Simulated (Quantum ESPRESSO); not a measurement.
# How volume moves the moments of FeAgO2

Aim: follow moments and order energies of FeAgO2 with volume.

Program: Quantum ESPRESSO 7.5. Level of theory: PBE with U = 4.5 eV on Fe d (ortho-atomic projectors); plane waves with GBRV 1.5 PBE potentials, no spin-orbit coupling. Results are calculated unless marked as measured.

### Step 1. Set-up

It takes space group R-3m (No. 166, trigonal). Conventional cell: a = 3.039 Å, b = 3.039 Å, c = 18.590 Å, α = 90.00°, β = 90.00°, γ = 120.00°. Fe has 6 O at 2.04 Å nearest. Ag has 2 O at 2.07 Å nearest. O has 3 Fe at 2.04 Å and 1 Ag at 2.07 Å nearest. Farther neighbours and most contacts between anions are not listed.

Coordinates:

```cif
data_structure
_symmetry_space_group_name_H-M 'P 1'
_symmetry_Int_Tables_number 1
_cell_length_a 6.4403
_cell_length_b 6.4403
_cell_length_c 6.4403
_cell_angle_alpha 27.295
_cell_angle_beta 27.295
_cell_angle_gamma 27.295
_cell_volume 49.57
loop_
_atom_site_label
_atom_site_type_symbol
_atom_site_fract_x
_atom_site_fract_y
_atom_site_fract_z
_atom_site_occupancy
Fe1 Fe 0.50000 0.50000 0.50000 1
Ag2 Ag 0.00000 0.00000 0.00000 1
O3 O 0.11120 0.11120 0.11120 1
O4 O 0.88880 0.88880 0.88880 1
```

The cell comes from the Crystallography Open Database.

### Step 2. Volume 0.92, ferro +

All lengths scale alike; the factor is that of the volume. Atoms keep their fractional places. Seeded atoms are those given a starting moment.

Input file pw.in:

```
&CONTROL
  calculation = 'scf'
  prefix = 'pwscf'
  outdir = './tmp'
  pseudo_dir = './pseudo'
  disk_io = 'nowf'
  tprnfor = .true.
  tstress = .true.
/
&SYSTEM
  ibrav = 0
  celldm(1) = 8
  nat = 4
  ntyp = 3
  ecutwfc = 40
  ecutrho = 280
  nbnd = 34
  occupations = 'smearing'
  smearing = 'fd'
  degauss = 0.00367493
  nspin = 2
  starting_magnetization(1) = 0.25
  starting_magnetization(2) = 0
  starting_magnetization(3) = 0
/
&ELECTRONS
  conv_thr = 8d-09
  electron_maxstep = 150
  mixing_beta = 0.3
/
ATOMIC_SPECIES
Fe     55.8450 fe_pbe_v1.5.uspp.F.UPF
Ag    107.8682 ag_pbe_v1.4.uspp.F.UPF
O      15.9990 o_pbe_v1.2.uspp.F.UPF
CELL_PARAMETERS alat
   0.3491026541841    0.2015545113574    1.4236272451991
  -0.3491026541841    0.2015545113574    1.4236272451991
   0.0000000000000   -0.4031090227383    1.4236272451991
ATOMIC_POSITIONS crystal
Fe      0.5000000000    0.5000000000    0.5000000000
Ag      0.0000000000    0.0000000000    0.0000000000
O       0.1112000000    0.1112000000    0.1112000000
O       0.8888000000    0.8888000000    0.8888000000
K_POINTS automatic
8 8 8 0 0 0
HUBBARD {ortho-atomic}
U Fe-3d 4.5000
```

Launch:

```sh
$ OMP_NUM_THREADS=1 mpirun -n 4 pw.x -nk 4 -in pw.in > pw.out
```

Output:

```text
Program PWSCF v.7.5 starts

     Message from routine setup:
     using ibrav=0 with symmetry is DISCOURAGED, use correct ibrav instead

     K-points division:     npool     =       4
     Subspace diagonalization in iterative solution of the eigenvalue problem:

     bravais-lattice index     =            0
     lattice parameter (alat)  =       8.0000  a.u.
     unit-cell volume          =     307.7253 (a.u.)^3
     number of atoms/cell      =            4
     number of atomic types    =            3
     number of electrons       =        47.00
     number of Kohn-Sham states=           34
     kinetic-energy cutoff     =      40.0000  Ry
     charge density cutoff     =     280.0000  Ry
     scf convergence threshold =      8.0E-09
     mixing beta               =       0.3000
     number of iterations used =            8  plain     mixing
     Exchange-correlation= SLA  PW   PBE  PBE
                           (   1   4   3   4   0   0   0)
     Hubbard projectors: ortho-atomic
     Hubbard parameters of DFT+U (Dudarev formulation) in eV:
     U(Fe-3d) =  4.5000

     Internal variables: lda_plus_u =T, lda_plus_u_kind = 0

     Internal variables: orbital_resolved =F, hub_pot_fix =F, apply_U = F

     celldm(1)=   8.000000  celldm(2)=   0.000000  celldm(3)=   0.000000
     celldm(4)=   0.000000  celldm(5)=   0.000000  celldm(6)=   0.000000

     crystal axes: (cart. coord. in units of alat)
               a(1) = (   0.349103   0.201555   1.423627 )
               a(2) = (  -0.349103   0.201555   1.423627 )
               a(3) = (   0.000000  -0.403109   1.423627 )

     reciprocal axes: (cart. coord. in units 2 pi/alat)
               b(1) = (  1.432243  0.826906  0.234144 )
               b(2) = ( -1.432243  0.826906  0.234144 )
               b(3) = (  0.000000 -1.653812  0.234144 )

     PseudoPot. # 1 for Fe read from file:
     fe_pbe_v1.5.uspp.F.UPF
     Pseudo is Ultrasoft + core correction, Zval = 16.0

     PseudoPot. # 2 for Ag read from file:
     ag_pbe_v1.4.uspp.F.UPF
     Pseudo is Ultrasoft + core correction, Zval = 19.0

     PseudoPot. # 3 for O  read from file:
     o_pbe_v1.2.uspp.F.UPF
     Pseudo is Ultrasoft + core correction, Zval =  6.0

     atomic species   valence    mass     pseudopotential
     Fe               16.00    55.84500     Fe( 1.00)
     Ag               19.00   107.86820     Ag( 1.00)
     O                 6.00    15.99900     O ( 1.00)

     Starting magnetic structure
     atomic species   magnetization
     Fe              0.250
     Ag              0.000
     O               0.000

     12 Sym. Ops., with inversion, found

   Cartesian axes

     site n.     atom                  positions (alat units)
         1        Fe     tau(   1) = (   0.0000000  -0.0000000   2.1354409  )
         2        Ag     tau(   2) = (   0.0000000   0.0000000   0.0000000  )
         3        O      tau(   3) = (   0.0000000  -0.0000000   0.4749220  )
         4        O      tau(   4) = (  -0.0000000  -0.0000000   3.7959597  )

     number of k points=    65  Fermi-Dirac smearing, width (Ry)=  0.0037
                       cart. coord. in units 2pi/alat
        k(    1) = (   0.0000000   0.0000000   0.0000000), wk =   0.0019531
        k(    2) = (   0.0000000  -0.2067265   0.0292680), wk =   0.0117188
        k(    3) = (   0.0000000  -0.4134531   0.0585359), wk =   0.0117188
        k(    4) = (   0.0000000  -0.6201796   0.0878039), wk =   0.0117188
        k(    5) = (   0.0000000   0.8269062  -0.1170718), wk =   0.0058594
        [... 60 further k-points ...]

     Dense  grid:    24361 G-vectors     FFT dimensions: (  64,  64,  64)

     Smooth grid:    10563 G-vectors     FFT dimensions: (  48,  48,  48)

     Check: negative core charge=   -0.000026
     Generating pointlists ...
     new r_m :   0.1929 (alat units)  1.5430 (a.u.) for type    1
     new r_m :   0.1959 (alat units)  1.5672 (a.u.) for type    2
     new r_m :   0.1929 (alat units)  1.5430 (a.u.) for type    3

     Initial potential from superposition of free atoms

     starting charge      45.4999, renormalised to      47.0000

     STARTING HUBBARD OCCUPATIONS:

     =================== HUBBARD OCCUPATIONS ===================
     ------------------------ ATOM    1 ------------------------
     Tr[ns(  1)] (up, down, total) =   5.00000  0.00000  5.00000
     Atomic magnetic moment for atom   1 =   5.00000
     [... lines left out ...]
     Number of occupied Hubbard levels =    5.0000

     Atomic wfc used for Hubbard projectors are orthogonalized

     Starting wfcs are   34 randomized atomic wfcs

     Self-consistent Calculation

     iteration #  1     ecut=    40.00 Ry     beta= 0.30
     Davidson diagonalization with overlap
     ethr =  1.00E-02,  avg # of iterations =  5.4

     =================== HUBBARD OCCUPATIONS ===================
     ------------------------ ATOM    1 ------------------------
     Tr[ns(  1)] (up, down, total) =   4.95704  4.59946  9.55650
     Atomic magnetic moment for atom   1 =   0.35758
     [... lines left out ...]
     Number of occupied Hubbard levels =    9.5565

     total energy              =    -594.66931575 Ry
     estimated scf accuracy    <      37.34891249 Ry

     total magnetization       =     0.33 Bohr mag/cell
     absolute magnetization    =     0.73 Bohr mag/cell

     iteration #  2     ecut=    40.00 Ry     beta= 0.30
     Davidson diagonalization with overlap
     ethr =  1.00E-02,  avg # of iterations =  3.8

     total energy              =    -606.48442727 Ry
     estimated scf accuracy    <      85.37377940 Ry

     total magnetization       =     0.13 Bohr mag/cell
     absolute magnetization    =     0.17 Bohr mag/cell

     [... further iterations left out ...]

     iteration # 33     ecut=    40.00 Ry     beta= 0.30
     Davidson diagonalization with overlap
     ethr =  2.15E-10,  avg # of iterations =  1.4

     total energy              =    -610.37206695 Ry
     estimated scf accuracy    <       0.00000001 Ry

     total magnetization       =     5.00 Bohr mag/cell
     absolute magnetization    =     5.00 Bohr mag/cell

     iteration # 34     ecut=    40.00 Ry     beta= 0.30
     Davidson diagonalization with overlap
     ethr =  2.48E-11,  avg # of iterations =  2.0

     Magnetic moment per site  (integrated on atomic sphere of radius R)
     atom   1 (R=0.193)  charge= 12.9794  magn=  3.9510
     atom   2 (R=0.196)  charge= 15.1222  magn=  0.0421
     atom   3 (R=0.193)  charge=  5.5265  magn=  0.2816
     atom   4 (R=0.193)  charge=  5.5265  magn=  0.2816

     End of self-consistent calculation

     =================== HUBBARD OCCUPATIONS ===================
     ------------------------ ATOM    1 ------------------------
     Tr[ns(  1)] (up, down, total) =   4.97727  0.72535  5.70262
     Atomic magnetic moment for atom   1 =   4.25191
     [... lines left out ...]
     Number of occupied Hubbard levels =    5.7026

     Number of k-points >= 100: set verbosity='high' to print the bands.

     the Fermi energy is    13.9537 ev

!    total energy              =    -610.37206697 Ry
     estimated scf accuracy    <          2.0E-09 Ry
     smearing contrib. (-TS)   =      -0.00000013 Ry
     internal energy E=F+TS    =    -610.37206684 Ry

     The total energy is F=E-TS. E is the sum of the following terms:
     one-electron contribution =    -300.16083745 Ry
     hartree contribution      =     174.09396236 Ry
     xc contribution           =     -73.05664515 Ry
     ewald contribution        =    -411.34721689 Ry
     Hubbard energy            =       0.09867029 Ry

     total magnetization       =     5.00 Bohr mag/cell
     absolute magnetization    =     5.00 Bohr mag/cell

     convergence has been achieved in  34 iterations

     Forces acting on atoms (cartesian axes, Ry/au):

     atom    1 type  1   force =     0.00000000    0.00000000    0.00000000
     atom    2 type  2   force =    -0.00000000    0.00000000    0.00000000
     atom    3 type  3   force =     0.00000000   -0.00000000   -0.01388374
     atom    4 type  3   force =     0.00000000    0.00000000    0.01388374

     Total force =     0.019635     Total SCF correction =     0.000020

     Computing stress (Cartesian axis) and pressure

          total   stress  (Ry/bohr**3)                   (kbar)     P=      238.42
   0.00143374   0.00000000  -0.00000000          210.91        0.00       -0.00
  -0.00000000   0.00143374   0.00000000           -0.00      210.91        0.00
   0.00000000   0.00000000   0.00199469            0.00        0.00      293.43

=------------------------------------------------------------------------------=
   JOB DONE.
=------------------------------------------------------------------------------=
```

Wall time 4 min (4 MPI ranks of Arm Neoverse V1, shared host); peak memory 0.67 GiB.

Spin moment in the atom's sphere by atom:

| atom | spin moment in the atom's sphere (μB) |
| --- | --- |
| Fe1 | 3.95 |
| Ag2 | 0.04 |
| O3 | 0.28 |
| O4 | 0.28 |

Read from the output:

| Property | Result |
| --- | --- |
| smearing term TS | 1.82e-6 eV |
| pressure | 23.84 GPa |
| magnetization | 5 μB |
| absolute magnetization | 5.002 μB |
| final state | ferromagnetic |

### Step 3. Volume 0.92, antiferro q=(1/2,1/2,1/2) +-

The wavevector q is in fractions of the reciprocal vectors of the crystal's primitive cell, as the cells of these inputs are built from it; moments change sign between cells as cos(2π q·R).

Input file pw.in:

```
&CONTROL
  calculation = 'scf'
  prefix = 'pwscf'
  outdir = './tmp'
  pseudo_dir = './pseudo'
  disk_io = 'nowf'
  tprnfor = .true.
  tstress = .true.
/
&SYSTEM
  ibrav = 0
  celldm(1) = 8
  nat = 8
  ntyp = 4
  ecutwfc = 40
  ecutrho = 280
  nbnd = 60
  occupations = 'smearing'
  smearing = 'fd'
  degauss = 0.00367493
  nspin = 2
  starting_magnetization(1) = 0.25
  starting_magnetization(2) = -0.25
  starting_magnetization(3) = 0
  starting_magnetization(4) = 0
/
&ELECTRONS
  conv_thr = 1.6d-08
  electron_maxstep = 150
  mixing_beta = 0.3
/
ATOMIC_SPECIES
Fe1    55.8450 fe_pbe_v1.5.uspp.F.UPF
Fe2    55.8450 fe_pbe_v1.5.uspp.F.UPF
Ag    107.8682 ag_pbe_v1.4.uspp.F.UPF
O      15.9990 o_pbe_v1.2.uspp.F.UPF
CELL_PARAMETERS alat
   0.6982053083683    0.4031090227147    2.8472544903959
   0.0000000000000    0.4031090227147    2.8472544903959
   0.3491026541841   -0.2015545113810    2.8472544903959
ATOMIC_POSITIONS crystal
Fe1     0.7500000000    0.5000000000    0.5000000000
Fe2     0.2500000000    0.5000000000    0.5000000000
Ag      0.0000000000    0.0000000000    0.0000000000
Ag      0.5000000000    0.0000000000    0.0000000000
O       0.9444000000    0.1112000000    0.1112000000
O       0.4444000000    0.1112000000    0.1112000000
O       0.5556000000    0.8888000000    0.8888000000
O       0.0556000000    0.8888000000    0.8888000000
K_POINTS automatic
4 8 8 0 0 0
HUBBARD {ortho-atomic}
U Fe1-3d 4.5000
U Fe2-3d 4.5000
```

Output:

```text
     [... lines left out ...]
Program PWSCF v.7.5 starts
     [... lines left out ...]
     number of atoms/cell      =            8
     [... lines left out ...]
     number of electrons       =        94.00
     number of Kohn-Sham states=           60
     kinetic-energy cutoff     =      40.0000  Ry
     charge density cutoff     =     280.0000  Ry
     scf convergence threshold =      1.6E-08
     [... lines left out ...]
     12 Sym. Ops., with inversion, found ( 6 have fractional translation)
     [... lines left out ...]
     number of k points=    35  Fermi-Dirac smearing, width (Ry)=  0.0037
     [... lines left out ...]
     iteration # 13     ecut=    40.00 Ry     beta= 0.30
     [... lines left out ...]
[key lines of the parts left out:]
total energy              =   -1220.61560897 Ry
total magnetization       =     0.03 Bohr mag/cell
```

It took 16 min on 4 MPI ranks; peak memory 2.9 GiB.

Residual by cycle:

cycle, log10 residual and a bar:
```
        1        3.0 ###########################
        2        3.4 ##############################
        3        2.3 #####################
        4        1.4 ############
        5        1.4 ############
        6        2.2 ###################
        7        1.2 ##########
        8        1.1 #########
        9        1.2 ##########
       10        1.1 ##########
       11        0.5 ####
       12        0.1
```

The run was cut off at its time limit.

After 12 cycles the residual stands at 1.2.

### Step 4. Volume 0.92, no spin polarisation

Input file pw.in:

```
&CONTROL
  calculation = 'scf'
  prefix = 'pwscf'
  outdir = './tmp'
  pseudo_dir = './pseudo'
  disk_io = 'nowf'
  tprnfor = .true.
  tstress = .true.
/
&SYSTEM
  ibrav = 0
  celldm(1) = 8
  nat = 4
  ntyp = 3
  ecutwfc = 40
  ecutrho = 280
  nbnd = 32
  occupations = 'smearing'
  smearing = 'fd'
  degauss = 0.00367493
/
&ELECTRONS
  conv_thr = 8d-09
  electron_maxstep = 150
  mixing_beta = 0.3
/
ATOMIC_SPECIES
Fe     55.8450 fe_pbe_v1.5.uspp.F.UPF
Ag    107.8682 ag_pbe_v1.4.uspp.F.UPF
O      15.9990 o_pbe_v1.2.uspp.F.UPF
CELL_PARAMETERS alat
   0.3491026541841    0.2015545113574    1.4236272451991
  -0.3491026541841    0.2015545113574    1.4236272451991
   0.0000000000000   -0.4031090227383    1.4236272451991
ATOMIC_POSITIONS crystal
Fe      0.5000000000    0.5000000000    0.5000000000
Ag      0.0000000000    0.0000000000    0.0000000000
O       0.1112000000    0.1112000000    0.1112000000
O       0.8888000000    0.8888000000    0.8888000000
K_POINTS automatic
8 8 8 0 0 0
HUBBARD {ortho-atomic}
U Fe-3d 4.5000
```

Output:

```text
     [... lines left out ...]
Program PWSCF v.7.5 starts
     [... lines left out ...]
     number of atoms/cell      =            4
     [... lines left out ...]
     number of electrons       =        47.00
     number of Kohn-Sham states=           32
     kinetic-energy cutoff     =      40.0000  Ry
     charge density cutoff     =     280.0000  Ry
     scf convergence threshold =      8.0E-09
     [... lines left out ...]
     12 Sym. Ops., with inversion, found
     [... lines left out ...]
     number of k points=    65  Fermi-Dirac smearing, width (Ry)=  0.0037
     [... lines left out ...]
     iteration # 21     ecut=    40.00 Ry     beta= 0.30
     [... lines left out ...]
     Tr[ns(  1)] =   6.25224
     [... lines left out ...]
     the Fermi energy is    12.2497 ev
!    total energy              =    -610.23353014 Ry
     estimated scf accuracy    <          1.7E-10 Ry
     smearing contrib. (-TS)   =      -0.00280676 Ry
     [... lines left out ...]
     convergence has been achieved in  21 iterations
     [... lines left out ...]
     Total force =     0.057125     Total SCF correction =     0.000002
     [... lines left out ...]
          total   stress  (Ry/bohr**3)                   (kbar)     P=        2.29
     [... lines left out ...]
```

Elapsed: 77 s, on 4 MPI ranks; peak memory 0.39 GiB; 5.1 min of CPU time.

Numbers from this step:

```yaml
smearing_term_ts: 0.03819 eV
pressure: 0.2295 GPa
final_state: non-magnetic (no spin polarisation)
```

### Step 5. Volume 1.04, no spin polarisation

pw.in, as its differences from that of step 4:

```diff
@@ -31,5 +31,5 @@
 CELL_PARAMETERS alat
-   0.3491026541841    0.2015545113574    1.4236272451991
-  -0.3491026541841    0.2015545113574    1.4236272451991
-   0.0000000000000   -0.4031090227383    1.4236272451991
+   0.3636651249217    0.2099621577579    1.4830124427970
+  -0.3636651249217    0.2099621577579    1.4830124427970
+   0.0000000000000   -0.4199243155394    1.4830124427970
 ATOMIC_POSITIONS crystal
```

Output:

```text
     [... lines left out ...]
Program PWSCF v.7.5 starts
     [... lines left out ...]
     number of atoms/cell      =            4
     [... lines left out ...]
     number of electrons       =        47.00
     number of Kohn-Sham states=           32
     kinetic-energy cutoff     =      40.0000  Ry
     charge density cutoff     =     280.0000  Ry
     scf convergence threshold =      8.0E-09
     [... lines left out ...]
     12 Sym. Ops., with inversion, found
     [... lines left out ...]
     number of k points=    65  Fermi-Dirac smearing, width (Ry)=  0.0037
     [... lines left out ...]
     iteration #  9     ecut=    40.00 Ry     beta= 0.30
     [... lines left out ...]
[key lines of the parts left out:]
total energy              =    -610.17486130 Ry
```

Elapsed: 44 s, on 4 MPI ranks; peak memory 0.52 GiB.

Residual by cycle:

cycle, log10 residual and a bar from the least value:
```
        1        2.8 #########################
        2        3.1 ##############################
        3        2.2 ##################
        4        1.6 ##########
        5        1.1 ####
        6        1.1 ####
        7        0.8 
        8        0.8
```

The run was cut off at its time limit.

After 8 cycles the residual stands at 6.3.

### Step 6. All points

The runs not shown differ from these in the moved quantity alone.

Final states:

```
volume        ferro +  antiferro q=(1/2,1/2,1/2) +-  no spin polarisation
  0.92  ferromagnetic                             -          non-magnetic
  0.96  ferromagnetic                             -          non-magnetic
     1  ferromagnetic                             -                     -
  1.04              -                             -                     -
  1.08              -                             -                     -
```

The largest site moment by volume:

```csv
volume (factor),largest site moment (μB)
0.9200,3.95
0.9600,3.98
1.0000,4.00
1.0400,-
1.0800,-
```

Table of energy less that of the parallel start by volume:

| volume (factor) | energy less that of the parallel start (meV a seeded atom) |
| --- | --- |
| 0.9200 | 1885 |
| 0.9600 | 2158 |
| 1.0000 | - |
| 1.0400 | - |
| 1.0800 | - |

Energy over the lowest against volume; values in meV an atom:

```
volume (factor)  ferro +  no spin polarisation
         0.9200     95.4                   567
         0.9600     34.4                   574
         1.0000        0                     -
         1.0400        -                     -
         1.0800        -                     -
```

### Step 7. Results

```yaml
moment_parallel_start: 3.95 to 4.00 μB
states_met_from_these_starts: ferromagnetic
```

What this shows: The moment of the parallel start goes from 3.95 μB at 0.92 to 4.00 μB at 1. The net moment of the cell goes from 5 to 5 μB. The radius of the spheres follows the nearest distance, so part of the change of the site moments is the spheres'. No run of the start antiferro q=(1/2,1/2,1/2) +- finished, so no opposed order was had. Dashes mark runs that did not finish or were not started for lack of time.

[Logs and program files are shortened in this print: banners, set-up blocks, solver, clock and traceback lines can be left out without a mark of their own.]

[Logs are printed without paths, hosts, clocks, repeated set-up lines and the standing remarks that a program may print on its own settings, such as how far it seeks lower states.]

[Hosts, paths, dates, database ids (printed as entryN), source tags and the programs' standing remarks are cut or masked in the printed files.]

[Where a cell is said to come from a database of computed structures, the database is the Materials Project.]
